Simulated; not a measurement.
# NaVSe2 (R-3m) as a conductor: channels at the Fermi level

Is NaVSe2 (R-3m) a good ballistic conductor along one low-index direction?

Method: plane-wave DFT, PBE, PAW files, collinear spin; ballistic transport by layer matching (Landauer), zero bias.

## 1. The starting structure

The structure is trigonal, space group R-3m (No. 166). Conventional cell: a = 3.763 Å, b = 3.763 Å, c = 20.312 Å, α = 90.00°, β = 90.00°, γ = 120.00°. Nearest to Na lie 6 Se at 2.94 Å. Nearest to V lie 6 Se at 2.59 Å. Nearest to Se lie 3 V at 2.59 Å and 3 Na at 2.94 Å. Farther neighbours and most contacts between anions are not listed.

## 2. The bulk crystal

A single point of the primitive cell comes first: the pressure, the moment and the density of states show where the cell and the Fermi level stand, and the states by energy give velocity sums over the whole Fermi surface.

The input, input.yaml:

```yaml
crystal:
  lattice:
    - [1.8815272839, 1.0863002839, 6.7705448474]
    - [-1.8815272839, 1.0863002839, 6.7705448474]
    - [0.0, -2.1726005677, 6.7705448474]
  atoms:
    - { symbol: Na, position: [0.5, 0.5, 0.5] }
    - { symbol: V, position: [1.0, 0.0, 0.0], spin: 1.0 }
    - { symbol: Se, position: [0.2638869, 0.2638869, 0.2638869] }
    - { symbol: Se, position: [0.7361131, 0.7361131, 0.7361131] }
magnetization:
  spin_polarized: true
hamiltonian:
  xc: pbe
scf:
  occupations: { method: fermi_dirac, width: 0.05 }
kpoints:
  mp_grid: { grid: [13, 13, 13] }
output:
  states_by_energy: { minimum_broadening: 0.025 }
  dos: { projected: false, e_range: [-8, 6], de: 0.05 }
  forces: true
  stress: true
```

Command:

```sh
> dft run input.yaml --threads 2 --pin off --max-ram 4096MiB --backend cpu --events-out ev --progress --plain --runs-dir out
```

Numbers of over 12 decimals in the logs are rounded to 6 here.

Log:

```text
basis.fft_grid_basis auto: the FFT boxes are laid along the combinations [[1, 0, -1], [0, 1, -1], [0, 0, 1]] of the cell's own vectors, 3.763, 3.763 and 7.111 Å long. The dense box has 27×27×48 points. Along the cell's own vectors, as sized, it would have 48×48×48, 3.16 times as many. Of the 12 symmetry operations that the crystal satisfies within crystal.symmetry.tolerance (time reversal apart; of a slab, those that [...]
Engine: dft, aarch64-unknown-linux-gnu
Pseudopotentials: kind: paw
Pseudopotential: Na, paw, valence charge 9, recommended cutoff 420 eV (normal), Na.paw
Pseudopotential: V, paw, valence charge 13, recommended cutoff 420 eV (normal), V.paw
Pseudopotential: Se, paw, valence charge 16, recommended cutoff 420 eV (normal), Se.paw
Functional definition: PBE
  parameter kappa = 0.804
  parameter beta = 0.066725
  exchange = pbe_x(kappa = kappa, mu = beta*pi^2/3)
  correlation = pbe_c(beta = beta)
Crystal: 4 atoms, lattice volume = 83.030 Å³
Basis set: ecut = 420 eV, 1655 PW (Γ), FFT grids on a1−a3, a2−a3, a3, exchange–correlation on 54×54×96 points (8 copies of the dense FFT grid, shifted against one another)
Bands: 33, of which v1, the nominal top of the filled ones, is band 27 counted from 1 (26 counted from 0)
Symmetry: 12 space group operations
Space group: R-3m (ITA 166), of the structure as read, at distance tolerance 4.4e-5 Å
Magnetic group: BNS 166.97 (UNI 1327), of the structure as read, at distance tolerance 4.4e-5 Å
k-points: 231 of 2197
Non-local potential: Na, projectors of the file, l = 0: 3, l = 1: 2, l = 2: 1
Non-local potential: V, projectors of the file, l = 0: 3, l = 1: 2, l = 2: 3, l = 3: 1
Non-local potential: Se, projectors of the file, l = 0: 2, l = 1: 2, l = 2: 3, l = 3: 1
PAW form: soft (Blöchl's): semilocal exchange-correlation on the pseudo side does not see the compensation charge
PAW one-centre angular grid: Na, 110 points (default); XC on 64 Gauss nodes
PAW one-centre angular grid: V, 590 points (default); XC on 64 Gauss nodes
PAW one-centre angular grid: Se, 590 points (default); XC on 64 Gauss nodes
Initial density: superposition of atomic densities (chi_scale 0.1, normalization cell, long waves kept (reshape's long-wave potential 0.15 eV rms))
Starting moments: Σ|m| = 1 μB on 1 of 4 sites
Initial wavefunctions: pseudopotential atomic-orbital guess
Functional: x = pbe(κ = 0.804, μ = 0.219515), c = pbe(β = 0.066725)
SCF iter   1: F=—  HF=-15341.247690 eV  |F-HF|=—  |Δ(HF+E_count)|=         —  Δρ=5.16e-2 (↑5.16e-2 ↓3.76e-2)  dr2=2.63e0  dr2_m=9.89e-1  M=2.000 μB ∫|m|=2.239 μB  β_m=0.30  ethr=3.10e-3  ⟨swp⟩=5.3  Hψ=52313  notcnv=0
Mixer restart at iter 1: flushing history
preconditioner: auto → Kerker (q_TF=auto, 2.540 Å⁻¹)  [metal: Δε(μ)=0.000 eV  Ē_g=7.461 eV  σ=0.050 eV  W_gap=0.00  n_scr=28 (ndim 8)  ℏωp=17.3 eV  f_vac=0.001  D(μ)=6.18/eV (n_scr^D=66)]
spin=Collinear: Kerker preconditioning applied to the charge; magnetization (m = ρ↑ − ρ↓) channel mixes plain (no charge-response kernel on spin).
SCF iter   2: F=—  HF=-15340.900840 eV  |F-HF|=—  |Δ(HF+E_count)|=   3.47e-1  Δρ=3.58e-2 (↑3.58e-2 ↓2.63e-2)  dr2=1.53e0  dr2_m=4.86e-1  M=2.000 μB ∫|m|=2.273 μB  β_m=0.64  ethr=3.10e-3  ⟨swp⟩=2.0  Hψ=21316  notcnv=0  defer=340
SCF iter   3: F=—  HF=-15340.495032 eV  |F-HF|=—  |Δ(HF+E_count)|=   4.06e-1  Δρ=4.45e-3 (↑4.45e-3 ↓4.16e-3)  dr2=1.56e-1  dr2_m=1.20e-3  M=2.000 μB ∫|m|=2.401 μB  β_m=0.76  ethr=2.83e-3  ⟨swp⟩=2.3  Hψ=23722  notcnv=0  defer=340
SCF iter   4: F=—  HF=-15340.452291 eV  |F-HF|=—  |Δ(HF+E_count)|=         —  Δρ=3.33e-3 (↑3.33e-3 ↓1.91e-3)  dr2=4.20e-2  dr2_m=1.82e-3  M=2.000 μB ∫|m|=2.411 μB  β_m=0.76  ethr=2.88e-4  ⟨swp⟩=2.2  Hψ=21364  notcnv=0  defer=352
Mixer restart at iter 4: flushing history
SCF iter   5: F=—  HF=-15340.448603 eV  |F-HF|=—  |Δ(HF+E_count)|=   3.69e-3  Δρ=1.20e-3 (↑1.20e-3 ↓1.15e-3)  dr2=1.79e-2  dr2_m=1.60e-5  M=2.000 μB ∫|m|=2.421 μB  β_m=0.87  ethr=7.78e-5  ⟨swp⟩=3.0  Hψ=29391  notcnv=0  defer=366
SCF iter   6: F=—  HF=-15340.445921 eV  |F-HF|=—  |Δ(HF+E_count)|=   2.68e-3  Δρ=1.01e-3 (↑1.01e-3 ↓6.93e-4)  dr2=7.42e-3  dr2_m=8.08e-5  M=2.000 μB ∫|m|=2.414 μB  β_m=0.85  ethr=3.31e-5  ⟨swp⟩=3.0  Hψ=29268  notcnv=0  defer=367
SCF iter   7: F=—  HF=-15340.443737 eV  |F-HF|=—  |Δ(HF+E_count)|=   2.18e-3  Δρ=6.03e-4 (↑6.03e-4 ↓2.05e-4)  dr2=6.66e-4  dr2_m=4.25e-5  M=2.000 μB ∫|m|=2.423 μB  β_m=0.93  ethr=1.37e-5  ⟨swp⟩=3.0  Hψ=29153  notcnv=0  defer=369
SCF iter   8: F=—  HF=-15340.443730 eV  |F-HF|=—  |Δ(HF+E_count)|=   7.36e-6  Δρ=1.44e-4 (↑1.44e-4 ↓8.26e-5)  dr2=4.05e-5  dr2_m=3.21e-6  M=2.000 μB ∫|m|=2.421 μB  β_m=0.96  ethr=1.23e-6  ⟨swp⟩=2.0  Hψ=22540  notcnv=0  defer=369
SCF iter   9: F=—  HF=-15340.443755 eV  |F-HF|=—  |Δ(HF+E_count)|=   2.52e-5  Δρ=3.81e-5 (↑3.81e-5 ↓3.41e-5)  dr2=9.83e-6  dr2_m=5.12e-8  M=2.000 μB ∫|m|=2.421 μB  β_m=0.91  ethr=7.50e-8  ⟨swp⟩=2.0  Hψ=27446  notcnv=0  defer=369
SCF iter  10: F=—  HF=-15340.443755 eV  |F-HF|=—  |Δ(HF+E_count)|=   1.63e-8  Δρ=5.08e-5 (↑5.08e-5 ↓2.47e-5)  dr2=9.15e-6  dr2_m=2.02e-7  M=2.000 μB ∫|m|=2.420 μB  β_m=0.95  ethr=1.82e-8  ⟨swp⟩=2.0  Hψ=27386  notcnv=0  defer=369
SCF iter  11: F=—  HF=-15340.443756 eV  |F-HF|=—  |Δ(HF+E_count)|=   9.60e-7  Δρ=1.92e-5 (↑1.92e-5 ↓1.04e-5)  dr2=6.84e-7  dr2_m=3.35e-8  M=2.000 μB ∫|m|=2.421 μB  β_m=0.98  ethr=1.69e-8  ⟨swp⟩=2.0  Hψ=20056  notcnv=0  defer=369
SCF iter  12: F=—  HF=-15340.443756 eV  |F-HF|=—  |Δ(HF+E_count)|=   5.57e-7  Δρ=7.05e-6 (↑7.05e-6 ↓5.07e-6)  dr2=1.33e-7  dr2_m=2.23e-9  M=2.000 μB ∫|m|=2.421 μB  β_m=0.93  ethr=1.27e-9  ⟨swp⟩=2.0  Hψ=27408  notcnv=0  defer=369
SCF iter  13: F=—  HF=-15340.443756 eV  |F-HF|=—  |Δ(HF+E_count)|=   1.12e-8  Δρ=4.10e-6 (↑4.10e-6 ↓2.07e-6)  dr2=4.34e-8  dr2_m=1.19e-9  M=2.000 μB ∫|m|=2.421 μB  β_m=0.96  ethr=2.47e-10  ⟨swp⟩=2.0  Hψ=27180  notcnv=0  defer=369
iter 14 met the thresholds in force, and the SCF goes on: an eigenvalue changes by 0.67 meV, over its tolerance of 0.50 meV (output.eigenvalues, Limitations)
SCF iter  14: F=-15340.443756 eV  HF=-15340.443756 eV  |F-HF|=1.34e-8  |Δ(HF+E_count)|=   1.38e-8  Δρ=2.44e-6 (↑2.44e-6 ↓1.19e-6)  dr2=1.58e-8  dr2_m=3.92e-10  M=2.000 μB ∫|m|=2.421 μB  β_m=0.98  ethr=8.04e-11  ⟨swp⟩=4.6  Hψ=48708  notcnv=0
SCF iter  15: F=-15340.443756 eV  HF=-15340.443756 eV  |F-HF|=1.78e-9  |Δ(HF+E_count)|=  6.57e-10  Δρ=8.48e-7 (↑8.48e-7 ↓4.20e-7)  dr2=1.86e-9  dr2_m=4.51e-11  M=2.000 μB ∫|m|=2.421 μB  ethr=2.92e-11  ⟨swp⟩=1.4  Hψ=44432  notcnv=0
SCF 1 converged in 15 iterations: F = -15340.443756 eV  dr2 = 1.86e-9
  greatest PAW one-centre occupation: 1.000 electrons in one spin orbital (limit 2), on the Se atom at site 3 (counted from 0), in its partial waves of l = 2
NSCF: frozen V_eff on 8 k-points
SCF converged after 15 iterations
an eigenvalue changed by more than its tolerance at an iteration that met the thresholds in force, so the SCF went on 1 time: the last check found none over its tolerance
Magnetization: 2.0000 μB (28.0000 up, 26.0000 down)
Absolute magnetization: 2.4104 μB (∫|ρ↑−ρ↓|, with the PAW one-centre terms)
Spin contamination: 0.0659 ħ² per cell (⟨S²⟩ above its minimum at these occupations)
Per-site moments (μB) at R_I (Å): [(-0.00303436, 1.211068), (1.866485, 1.068519), (-0.073926, 1.068519), (-0.073926, 1.068519)]
Free energy (F): -15340.443756 eV
Harris-Foulkes:  -15340.443756 eV  (|F-HF|=1.78e-9)
Internal energy: -15340.399140 eV  (E = F + TS)
E sigma→0 (E₀):  -15340.421448 eV
Entropy (-TS):   -0.044616 eV (-11.154 meV/atom)
Fermi energy:    8.809126 eV
--- Per-component energies (eV) ---
  E_band       = -1163.805080
  E_kinetic    = 694.187389
  E_local      = -7475.554416  (includes V_loc(G=0)·N_el)
  E_nonlocal   = -1119.955624
  E_hartree    = 3475.151920
  E_xc         = -378.365086
  E_vxc        = -412.488316  (∫ρ·V_xc dr)
  E_paw        = -5199.387787  (= ΣΔE_a)
  E_vpaw       = 199.704237  (= ΣTr[D̂ρ^β])
  E_aug_tail   = -0.000966  (compensation charges beyond the density's cutoff)
  E_ewald      = -5336.474571
  E_smearing   = -0.044616  (= −TS)
  E_closure    = -0.000000  (closes the sum)
  Σ components = -15340.443756   (vs F -15340.443756, Δ=0.00e0)
--- Forces (eV/Å), atoms counted from 1 ---
  atom   1  Na     0.00000000     0.00000000     0.00000000
  atom   2  V      0.00000000    -0.00000000    -0.00000000
  atom   3  Se    -0.00000000     0.00000000     0.10069790
  atom   4  Se     0.00000000    -0.00000000    -0.10069790
  max |Σ_I F_I| component: 1.16e-18 eV/Å
--- Stress (GPa, compression-positive) ---
        0.609247       0.000000       0.000000
        0.000000       0.609247       0.000000
        0.000000       0.000000       1.060953
  P = ⅓ Tr σ = 0.7598 GPa (7.598 kbar)
--- Band table (eV; the first three rows and the last of 462) ---
  k-point 0 ↑: bands = [... 23 lower, 7.7900, 8.1131, 8.1131, 8.3700, 8.3700, 8.4518, 11.1612, 11.1612, ... 2 higher]
  k-point 1 ↑: bands = [... 23 lower, 7.6268, 7.8249, 7.8591, 8.2894, 8.6080, 8.6362, 10.8328, 11.1004, ... 2 higher]
  k-point 2 ↑: bands = [... 23 lower, 6.7147, 7.4502, 7.8835, 8.2330, 8.7822, 8.8253, 10.3692, 10.9787, ... 2 higher]
  k-point 230 ↓: bands = [... 23 lower, 6.6202, 7.7912, 8.0611, 10.0611, 10.1693, 10.6426, 11.6387, 11.9253, ... 2 higher]
```

Wall time 32 min (2 threads of Arm Neoverse V1, shared host); peak memory 1.6 GiB; 57 min of CPU time.

Numbers from this step:

```
free energy             : -15340.4438 eV
energy at zero smearing : -15340.4214 eV
Fermi energy            : 8.809 eV
magnetization           : 2.000 μB
absolute magnetization  : 2.410 μB
site moments            : -0.003034, 1.866, -0.07393, -0.07393 μB
pressure                : 0.7598 GPa
```

The density of states has structure finer than the step of the table below, so its rows give means over 0.25 eV, whole bins alone (the curve runs from -8 to 1.55 eV). Peaks (eV: height): total -4.300: 6.73, -2.900: 6.77, -2.800: 6.71, -2.500: 7.84, -0.550: 4.37, 0.000: 9.89, 1.350: 3.83; up -4.300: 3.43, -2.800: 4.93, -0.550: 4.35, 0.000: 9.89; down -4.250: 3.65, -2.500: 6.30, 1.300: 2.58.

Cut short of the highest computed levels, where the bands run out. Table of density of states by energy, zero at the Fermi level; means over each step; values in states/eV a cell:

```tsv
energy (eV)	total	up	down
-5.75	0	0	0
-5.50	0.0194	0.0194	0
-5.25	0.504	0.470	0.0339
-5.00	1.38	0.846	0.530
-4.75	2.16	1.24	0.913
-4.50	3.32	1.92	1.40
-4.25	5.12	2.20	2.92
-4.00	1.86	0.749	1.11
-3.75	1.37	0.751	0.618
-3.50	2.03	1.13	0.906
-3.25	2.41	1.35	1.06
-3.00	4.40	2.85	1.55
-2.75	4.95	2.89	2.06
-2.50	5.27	1.54	3.73
-2.25	3.58	1.75	1.84
-2.00	3.20	1.49	1.71
-1.75	2.48	1.14	1.34
-1.50	1.78	0.805	0.973
-1.25	1.15	0.519	0.630
-1.00	0.773	0.307	0.467
-0.75	1.26	1.06	0.197
-0.50	2.92	2.89	0.0243
-0.25	0.992	0.992	0
0.00	5.85	5.85	0
0.25	1.24	1.24	0
0.50	0.00366	0.00366	0
0.75	0.202	0	0.202
1.00	0.973	0.00308	0.969
1.25	2.67	0.643	2.03
```

The pressure of 0.76 GPa shows that this functional would expand the cell, by an amount that the stiffness sets; the lattice is kept as given.

[end of part 1 of 2]

[Logs are printed without paths, hosts, clocks, repeated set-up lines and the standing remarks that a program may print on its own settings, such as how far it seeks lower states.]

[Hosts, paths, dates, database ids (printed as entryN), source tags and the programs' standing remarks are cut or masked in the printed files.]
